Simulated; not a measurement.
# NiSO4 (Cmcm), small polaron or free hole, part 2 of 2

Aim: find out whether an added hole stays on one O atom in NiSO4 (Cmcm) by distorting the lattice there, how its energy compares with the band edge, and how the answer depends on the level of theory. The model is a cell of 48 host atoms.

Plane-wave PAW DFT, PBEsol+U; relaxation of all atoms of a supercell at fixed charge in a uniform background; PAW set soft_1.

So far. Step 2 (Relaxation with the hole, PBEsol+U (5 eV)): The sizes of all changes add to about 0.8 μB, shared by more than 30 atoms in effect: the carrier has spread out.

**4. States in the gap, PBEsol+U (5 eV)**

Level of this step: plane-wave PAW DFT, PBEsol+U; single point of a supercell at fixed charge in a uniform background; PAW set soft_1.

A single point on the relaxed atoms asks for the levels and how far each is spread.

File qp1_M1_trap.U5/input.yaml:

```yaml
crystal:
  lattice:
    - [0.0, 7.86845165, 6.32186744]
    - [5.15690987, 1.2e-07, 6.32186729]
    - [5.15690987, 7.86845153, 1.6e-07]
  atoms:
    - { symbol: Ni, position: [6.8e-05, 0.000458, -0.000568], spin: 2.0 }
    - { symbol: Ni, position: [7.2e-05, 0.000479, 0.499418], spin: 2.0 }
    - { symbol: Ni, position: [0.50009, 0.500471, -0.000597], spin: 2.0 }
    - { symbol: Ni, position: [0.500077, 0.50047, 0.499399], spin: 2.0 }
    - { symbol: Ni, position: [0.250069, 0.250489, 0.249416], spin: -2.0 }
    - { symbol: Ni, position: [0.250088, 0.250477, 0.749408], spin: -2.0 }
    - { symbol: Ni, position: [0.750059, 0.750466, 0.249419], spin: -2.0 }
    - { symbol: Ni, position: [0.750071, 0.750473, 0.749414], spin: -2.0 }
    - { symbol: S, position: [0.050239, 0.699236, 0.300666] }
    - { symbol: S, position: [0.050265, 0.69924, 0.800672] }
    - { symbol: S, position: [0.550278, 0.199235, 0.300656] }
    - { symbol: S, position: [0.550265, 0.199251, 0.800634] }
    - { symbol: S, position: [0.449863, 0.801717, 0.1982] }
    - { symbol: S, position: [0.449865, 0.801727, 0.698177] }
    - { symbol: S, position: [0.949858, 0.301715, 0.198175] }
    - { symbol: S, position: [0.949889, 0.301698, 0.698206] }
    - { symbol: O, position: [0.011405, 0.240016, 0.023009] }
    - { symbol: O, position: [0.011432, 0.24, 0.523037] }
    - { symbol: O, position: [0.511434, 0.739992, 0.023032] }
    - { symbol: O, position: [0.5114, 0.740015, 0.523008] }
    - { symbol: O, position: [0.488721, 0.260945, 0.475831] }
    - { symbol: O, position: [0.488736, 0.260916, 0.975814] }
    - { symbol: O, position: [0.988733, 0.760921, 0.475827] }
    - { symbol: O, position: [0.988714, 0.76092, 0.975859] }
    - { symbol: O, position: [0.225569, 0.524059, 0.238899] }
    - { symbol: O, position: [0.225605, 0.524063, 0.738937] }
    - { symbol: O, position: [0.72559, 0.024055, 0.238949] }
    - { symbol: O, position: [0.725601, 0.02408, 0.738842] }
    - { symbol: O, position: [0.274541, 0.976913, 0.259944] }
    - { symbol: O, position: [0.274538, 0.976897, 0.759901] }
    - { symbol: O, position: [0.774518, 0.476885, 0.259907] }
    - { symbol: O, position: [0.774544, 0.476869, 0.759965] }
    - { symbol: O, position: [0.097668, 0.349766, 0.150207] }
    - { symbol: O, position: [0.097728, 0.349736, 0.650188] }
    - { symbol: O, position: [0.597742, 0.849722, 0.150145] }
    - { symbol: O, position: [0.597743, 0.849694, 0.650153] }
    - { symbol: O, position: [0.09812, 0.847183, 0.152761] }
    - { symbol: O, position: [0.098138, 0.847176, 0.652757] }
    - { symbol: O, position: [0.598129, 0.347189, 0.152762] }
    - { symbol: O, position: [0.598123, 0.347207, 0.65274] }
    - { symbol: O, position: [0.402422, 0.151226, 0.348677] }
    - { symbol: O, position: [0.402422, 0.151199, 0.848668] }
    - { symbol: O, position: [0.902335, 0.651291, 0.348715] }
    - { symbol: O, position: [0.902388, 0.651266, 0.848697] }
    - { symbol: O, position: [0.401944, 0.653806, 0.346137], spin: 1.0 }
    - { symbol: O, position: [0.401985, 0.653808, 0.846113] }
    - { symbol: O, position: [0.901979, 0.153794, 0.346111] }
    - { symbol: O, position: [0.901981, 0.153779, 0.846132] }
  host:
    repeats: [1, 1, 1]
    atoms:
      - { symbol: Ni, position: [0.0, 0.0, 0.0], spin: 2.0 }
      - { symbol: Ni, position: [0.0, 0.0, 0.5], spin: 2.0 }
      # ... 46 more atoms of the perfect host
total_charge: 1
basis:
  ecutwfc: 420
  xc_grid: 2
hamiltonian:
  xc: pbesol
  hubbard:
    sites: [{ species: Ni, l: d, u_eff: 5.0 }]
    projectors: ortho-atomic
  pseudopotentials: { kind: paw, paw: { folder: soft_1 }, xc_functional: pbe }
kpoints:
  mp_grid: { grid: [1, 1, 1] }
magnetization:
  spin_polarized: true
  initial_magnetization: 1
  spin_locking: { lock_magnetization: hard }
scf:
  occupations: { method: fixed }
  max_iter: 100
output:
  forces: true
  charged_corrections:
    epsilon: [3.57, 3.52, 3.46]
    static_epsilon: [9.04, 6.09, 6.06]
    defect_position: [0.401929, 0.652782, 0.347218]
  eigenvalues: true
  eigenstates: { localisation: true }
  populations: true
  efg: {}
  write_density: true
  write_potential: true
  volumetric_format: npy
checkpoint:
  read: "../qp1_M1_trap.U5relax.run"
  write: "../qp1_M1_trap.U5.run"
  compress: false
  write_wavefunctions: true
  write_every: 100000
```

Launch:

```bash
$ dft run input.yaml --threads 4 --pin off --max-ram 9420MiB --backend cpu --events-out ev --progress --plain --runs-dir out
```

Numbers of over 12 decimals in the logs are rounded to 6 here.

The log of the run:

```text
[...]
Crystal: 48 atoms, lattice volume = 513.043 Å³
Basis set: ecut = 420 eV, 10043 PW (Γ), exchange–correlation on 144×120×128 points (8 copies of the dense FFT grid, shifted against one another)
Bands: 240, of which v1, the nominal top of the filled ones, is band 192 counted from 1 (191 counted from 0)
Symmetry: 1 space group operations
[...]
k-points: 1
[...]
Stability of the state it starts from, as read at its close in the collinear treatment: not read negative (Ritz values of 1 − χ₀K, real part plus size of imaginary part, from 0.39 to 1.2, by its mixing steps under no symmetry); [...]
Starting moments: Σ|m| = 17 μB on 9 of 48 sites; this step starts from the density that it was given
[...]
iter 1 solved again at ethr=1.50e-9 eV; its pass at ethr=6.99e-11 eV (dr2=5.75e-6 eV) is discarded
[...]
SCF iter   4: F=-71440.168972 eV  HF=-71440.168972 eV  |F-HF|=3.30e-8  |Δ(HF+E_count)|=   3.84e-8  Δρ=1.83e-6 (↑1.78e-6 ↓1.83e-6)  dr2=1.81e-8  dr2_m=4.36e-9  M=1.000 μB ∫|m|=15.731 μB  ethr=2.61e-11  ⟨swp⟩=11.0  Hψ=3601  notcnv=0
SCF 1 converged in 4 iterations: F = -71440.168972 eV  dr2 = 1.81e-8
[...]
SCF converged after 4 iterations
[...]
Magnetization: 1.0000 μB (192.0000 up, 191.0000 down)
Absolute magnetization: 15.7259 μB (∫|ρ↑−ρ↓|, with the PAW one-centre terms)
[...]
Per-site moments (μB) at R_I (Å): [(1.703289, 0.828528), (1.703339, 0.828588), (1.703336, 0.828577), [... 45 left out ...]
[...]
atom  31  O  V_zz =   +13.793954   η = 0.5635   by run symmetry: allowed
[...]
atom  35  O  V_zz =   +13.152122   η = 0.2147   by run symmetry: allowed
[...]
atom  38  O  V_zz =   +13.223142   η = 0.2151   by run symmetry: allowed
[...]
atom  39  O  V_zz =   +13.222560   η = 0.2154   by run symmetry: allowed
[...]
atom  45  O  V_zz =   +13.222032   η = 0.2158   by run symmetry: allowed
[...]
F Makov-Payne    = n/a  (the rows are of the electrons' constant alone; dft place-levels tells what screens the charge)
[...]
--- Band table (eV) ---
[...]
Occupation matrices written to <dir>
--- Löwdin populations: 48 sites ---
  site symbol       q [e]    m [muB]
     0     Ni     16.6993     1.7123
     1     Ni     16.6993     1.7123
  [... 1 atom left out ...]
     3     Ni     16.6993     1.7123
  [... 8 atoms left out ...]
    12      S      3.4452    -0.0049
  [... 5 atoms left out ...]
    18      O      6.8078     0.0187
    19      O      6.8078     0.0187
  [... 8 atoms left out ...]
    28      O      6.8078     0.0186
  [... 1 atom left out ...]
    30      O      6.8079     0.0187
  [... 3 atoms left out ...]
    34      O      6.7562     0.0104
  [... 2 atoms left out ...]
    37      O      6.7569     0.0686
    38      O      6.7569     0.0685
  [... 5 atoms left out ...]
    44      O      6.7568     0.0686
  [... 3 atoms left out ...]
  spilling = 0.012530 (of n_electrons = 383.000000)
[key lines of the parts left out:]
Free energy (F): -71440.168972 eV
Fermi energy:    6.123899 (↑ 6.123899, ↓ 5.942552) eV
```

The job ended after 13 s (4 threads of Arm Neoverse V1, shared host; peak memory 1.1 GiB; 49 s of CPU time).

The column dr2 measures how far the density is from self-consistency, as an energy; F and HF (Harris–Foulkes) agree once it is small.

States next to the filling edge at the first k-point, on the run's own zero (eigenstates.tsv). The participation number counts the atoms that a state is spread over, of 48; bands count from 0.

```tsv
spin	band	energy (eV)	occupation	participation	largest share on	share
down	185	5.639	1.00	35.5	O33	0.04
down	186	5.813	1.00	28.7	O44	0.06
down	187	5.813	1.00	28.7	O35	0.06
down	188	5.838	1.00	33.7	O38	0.03
down	189	5.891	1.00	25.4	O22	0.05
down	190	5.943	1.00	35.9	O20	0.03
down	191	6.221	0.00	36.5	O35	0.04
down	192	9.239	0.00	3.0	Ni3	0.40
down	193	9.240	0.00	3.0	Ni1	0.40
down	194	9.345	0.00	5.6	Ni3	0.21
down	195	9.517	0.00	6.4	Ni1	0.20
up	186	5.764	1.00	28.4	O47	0.05
up	187	5.764	1.00	28.4	O37	0.05
up	188	5.767	1.00	33.8	O20	0.03
up	189	5.850	1.00	25.2	O18	0.05
up	190	5.883	1.00	34.1	O35	0.04
up	191	6.124	1.00	37.3	O38	0.04
up	192	9.130	0.00	4.4	Ni8	0.32
up	193	9.130	0.00	4.4	Ni6	0.32
up	194	9.310	0.00	5.6	Ni8	0.21
up	195	9.482	0.00	6.4	Ni6	0.20
up	196	9.535	0.00	5.6	Ni5	0.21
```

Under PBEsol+U (5 eV) at the zone centre alone, the highest filled state is spin up, spread over 37 of 48 atoms, and the lowest empty one, 0.10 eV above it, is spin down, spread over 37 of 48 atoms.

Löwdin populations of the atoms near the centre, and their excess over far atoms of the same element, which can also hold differences between inequivalent host sites (the log counts sites from 0):

```tsv
atom	distance from the centre (Å)	electrons	excess
O45	0.01	6.757	-0.024
S13	1.48	3.445	0.000
Ni4	2.00	16.699	-0.003
O29	2.43	6.808	0.027
O19	2.43	6.808	0.027
O35	2.48	6.756	-0.024
O38	2.67	6.757	-0.024
O39	2.67	6.757	-0.024
```

Spin density in the ac plane at fractional y = 0.653, through the centre, with atoms of S and O within 0.45 Å of it.

Ten even steps from '0' (-0.39 e/Å³) to '9' (0.09 e/Å³), each cell a mean:
```
8888888888888888888888888888
8888888888888888888888888888
8888888888998888888888888987
7888888888899888888788887887
8888788888889888888766778788
8888788888888888888860377888
8888888888888888888875278888
8888888888888888888888778888
8888888888888888888888888888
8888888888888888888888888888
8888888888888888888888888888
8888888888888888888888888888
8888888888888888888888888888
8888888888888888888888888888
8888888888998888888888888987
7888888888899888888788887887
8888788888889888888766778788
8888788888888888888860377888
8888888888888888888875278888
8888888888888888888888778888
8888888888888888888888888888
8888888888888888888888888888
8888888888888888888888888888
8888888888888888888888888888
```
Columns run along a (10.1 Å), rows up along c (9.4 Å). Atoms in or near the plane, at fractional coordinates: S at (0.05, 0.30), S at (0.05, 0.80), O at (0.90, 0.35), O at (0.90, 0.85), O at (0.40, 0.35), O at (0.40, 0.85).

Electrostatic potential energy in the ac plane at fractional y = 0.653, through the centre, with atoms of S and O within 0.45 Å of it. With pseudopotentials it is smooth inside the atoms' cores, unlike the true potential.

Values in eV, 13 rows by 16 columns, each cell a mean:
```
  2   9  13  14  12   2   4   7   7   6  10  12  11   2   4   4
-27 -11   8  13  13 -12 -30  -4   9  10   8   6   7 -13 -31 -19
-28 -36 -12   9  13   9 -19 -23   7  11   9  -4 -11  -1 -17 -27
  3 -18 -17   4  11  12  10   3   4  10  11   6 -10 -10   6   8
 12   9   6   8  11  11  11   8   6   8  11  12   9   4   7  11
 12  13  13  12  12  10   8   7  -2   7  11  13  13  12  10  11
  6  12  13  13  13  10   8   6   1   1  11  13  13  12  10   8
-10   3  12  13  13 -11 -13   6   8   9   9  10  10 -12 -15  -5
-34 -28   0  12  13  -1 -32 -18   9  10   8  -1  -1  -5 -32 -29
-13 -33 -21   6  12  12   0 -12   5  11  10   0 -16  -6   1  -8
 10   1  -4   5  10  12  11   7   5   8  11  10   1  -5   6  11
 13  12  11  11  11  10  10   8   5   8  11  13  12   9   9  11
 10  13  13  13  13  11   7   6  -5   2  12  13  13  12  11  10
```
Columns run along a (10.1 Å; values clipped at the 3rd and 97th percentile), rows up along c (9.4 Å). Atoms in or near the plane, at fractional coordinates: S at (0.05, 0.30), S at (0.05, 0.80), O at (0.90, 0.35), O at (0.90, 0.85), O at (0.40, 0.35), O at (0.40, 0.85).

Valence density in the ac plane at fractional y = 0.653, through the centre, with atoms of S and O within 0.45 Å of it. It is the smooth field of the valence electrons, not physical close to the nuclei.

Ten steps, logarithmic in the rise over the least value, from '_' (0.0 e/Å³) to '@' (7.9 e/Å³), each cell a mean:
```
++++==::______..--==--::::::--==++==::..__..--==--::::--
==++==--..____::==****++--::::::----::....::==**##**====
++++==--::____..==##@@%%**==::....::::::::::==##@@@@##++
++++++==--..____::++%%@@@@**--......::--------++%%@@@@##
**++++++++--..____--**%%@@##==::....::--==++====**%%%%##
++++++****==::..__..::++****++--......::==****++--++****
--====++++++--::____..::======--::......::==**++==::----
..::::--====--::..____..::------::........::--==--::....
______..::::::::........::------::....____....::::::....
..________............::--==++==--..__________....::::::
--::____________......::--==****==::..____________..::--
====::________......::::::--++****==::____..........::==
++++==::______..--==--::::::--==++==::..__::--==--::::--
==++==--..____::==****++--::::::----::....::==**##**====
++++==--::____..==##@@%%**--::....::::::::::==##@@@@##++
++++++==--..____::++%%@@@@**--......::--------++%%@@@@##
**++++++++--..____--**%%@@##==::....::--==++====**%%%%##
++++++****==::..__..::++****++--......::==****++--++****
--====++++++--::____..::======--::......::==**++==::----
..::::--====--::..____..::------::........::--==--::....
______..::::::::........::------::....____....::::::....
..________............::--==++==--..__________....::::::
--::____________......::--==****==::..____________..::--
====::________......::::::--++****==::____..........::==
```
Columns run along a (10.1 Å), rows up along c (9.4 Å). Atoms in or near the plane, at fractional coordinates: S at (0.05, 0.30), S at (0.05, 0.80), O at (0.90, 0.35), O at (0.90, 0.85), O at (0.40, 0.35), O at (0.40, 0.85).

Uncorrected and at zero smearing, the relaxed cell and the carrier in the undistorted cell agree within 0.02 eV.

No level is given here: the program refused to align this charged cell with the host.

**5. Relaxing again with PBEsol+U (4 eV)**

U goes from 5.0 to 4.0 eV, from the same distorted start, to see how the trapping follows it.

File qp1_M1_trap.U4relax/input.yaml:

```yaml
crystal:
  lattice:
    - [0.0, 7.86845165, 6.32186744]
    - [5.15690987, 1.2e-07, 6.32186729]
    - [5.15690987, 7.86845153, 1.6e-07]
  atoms:
    - { symbol: Ni, position: [0.0, 0.0, 0.0], spin: 2.0 }
    - { symbol: Ni, position: [0.0, 0.0, 0.5], spin: 2.0 }
[... 1 atom line left out ...]
    - { symbol: Ni, position: [0.5, 0.5, 0.5], spin: 2.0 }
[... 8 atom lines left out ...]
    - { symbol: S, position: [0.4561, 0.820474, 0.179526] }
[... 5 atom lines left out ...]
    - { symbol: O, position: [0.511115, 0.738885, 0.023962] }
[... 9 atom lines left out ...]
    - { symbol: O, position: [0.273962, 0.976038, 0.261115] }
[... 5 atom lines left out ...]
    - { symbol: O, position: [0.597219, 0.848071, 0.151929] }
[... 9 atom lines left out ...]
    - { symbol: O, position: [0.401929, 0.652781, 0.347219], spin: 1.0 }
[... 2 atom lines left out ...]
    - { symbol: O, position: [0.901929, 0.152781, 0.847219] }
  host:
    repeats: [1, 1, 1]
    atoms:
      - { symbol: Ni, position: [0.0, 0.0, 0.0], spin: 2.0 }
      - { symbol: Ni, position: [0.0, 0.0, 0.5], spin: 2.0 }
      # ... 46 more atoms of the perfect host
total_charge: 1
basis:
  ecutwfc: 420
  xc_grid: 2
hamiltonian:
  xc: pbesol
  hubbard:
    sites: [{ species: Ni, l: d, u_eff: 4.0 }]
    projectors: ortho-atomic
  pseudopotentials: { kind: paw, paw: { folder: soft_1 }, xc_functional: pbe }
kpoints:
  mp_grid: { grid: [1, 1, 1] }
magnetization:
  spin_polarized: true
  initial_magnetization: 1
  spin_locking: { lock_magnetization: hard }
scf:
  occupations: { method: fixed }
  max_iter: 100
output:
  forces: true
  charged_corrections:
    epsilon: [3.57, 3.52, 3.46]
    static_epsilon: [9.04, 6.09, 6.06]
    defect_position: [0.401929, 0.652782, 0.347218]
relax:
  f_tol: 0.025
  max_steps: 60
  random_displacement: { amplitude: 0.02, seed: 9585 }
checkpoint:
  write: "../qp1_M1_trap.U4relax.run"
  compress: false
  write_wavefunctions: true
  write_every: 100000
```

Wall time 91 s (4 threads); peak memory 1.1 GiB.

The relaxation took 7 steps and gained 1.45 eV from the distorted start.

From the single point at the end of this step. The sizes of all changes add to about 0.8 μB, shared by more than 30 atoms in effect: the carrier has spread out.

No level is given here: the program refused to align this charged cell with the host.

**6. Relaxing again with PBEsol+U (2 eV)**

U goes from 4.0 to 2.0 eV, from the same distorted start, to see how the trapping follows it.

qp1_M1_trap.U2relax/input.yaml, as its differences from qp1_M1_trap.U4relax/input.yaml of step 5:

```diff
@@ -35,3 +35,3 @@
   hubbard:
-    sites: [{ species: Ni, l: d, u_eff: 4.0 }]
+    sites: [{ species: Ni, l: d, u_eff: 2.0 }]
     projectors: ortho-atomic
@@ -58,3 +58,3 @@
 checkpoint:
-  write: "../qp1_M1_trap.U4relax.run"
+  write: "../qp1_M1_trap.U2relax.run"
   compress: false
```

The job ended after 1.8 min (4 threads; peak memory 1.1 GiB; 6.9 min of CPU time).

The relaxation took 8 steps and gained 1.49 eV from the distorted start.

From the single point at the end of this step. The sizes of all changes add to about 0.9 μB, shared by about 26 atoms in effect: the carrier has spread out.

No level is given here: the program refused to align this charged cell with the host.

**7. All levels of theory side by side**

```tsv
level of theory	atoms	atoms that share the moment	localised	time for the trial state
PBEsol+U (5 eV)	relaxed	more than 30	no	1.8 min
PBEsol+U (4 eV)	relaxed	more than 30	no	1.7 min
PBEsol+U (2 eV)	relaxed	about 26	no	2 min
```

**8. Results**

| Item | Value |
| --- | --- |
| carrier localised (PBEsol+U (5 eV)) | no |
| carrier localised (PBEsol+U (4 eV)) | no |
| carrier localised (PBEsol+U (2 eV)) | no |

In words: With PBEsol+U (5 eV) the hole did not stay localised from this start: it is shared by more than 30 of the 48 atoms in effect. It spreads at every relaxed level of theory in the table. No U acts on O, so these runs are biased against a carrier trapped there. The host's magnetic order was assumed (antiferromagnetic in the unit cell, high spin) and need not be the ground state. The total moment is locked, so a carrier of the other spin direction was not tried. The point with the carrier in the undistorted cell ran without the search for lower states. One trial site was relaxed, so another site or form can lie lower. Keep in mind: sampling at the zone centre alone can move energies of charged and open-shell states by tenths of an eV or more in cells of this size; the images are only 8.2 Å apart; gap and trapping depend on the U chosen (Ni d 5.0 eV).

[Logs are printed without paths, hosts, clocks, repeated set-up lines and the standing remarks that a program may print on its own settings, such as how far it seeks lower states.]

[Hosts, paths, dates, database ids (printed as entryN), source tags and the programs' standing remarks are cut or masked in the printed files.]

[For some hosts the program warned that the k-mesh of the response run may be too coarse for force constants and the static dielectric constant; such warnings are not shown here.]
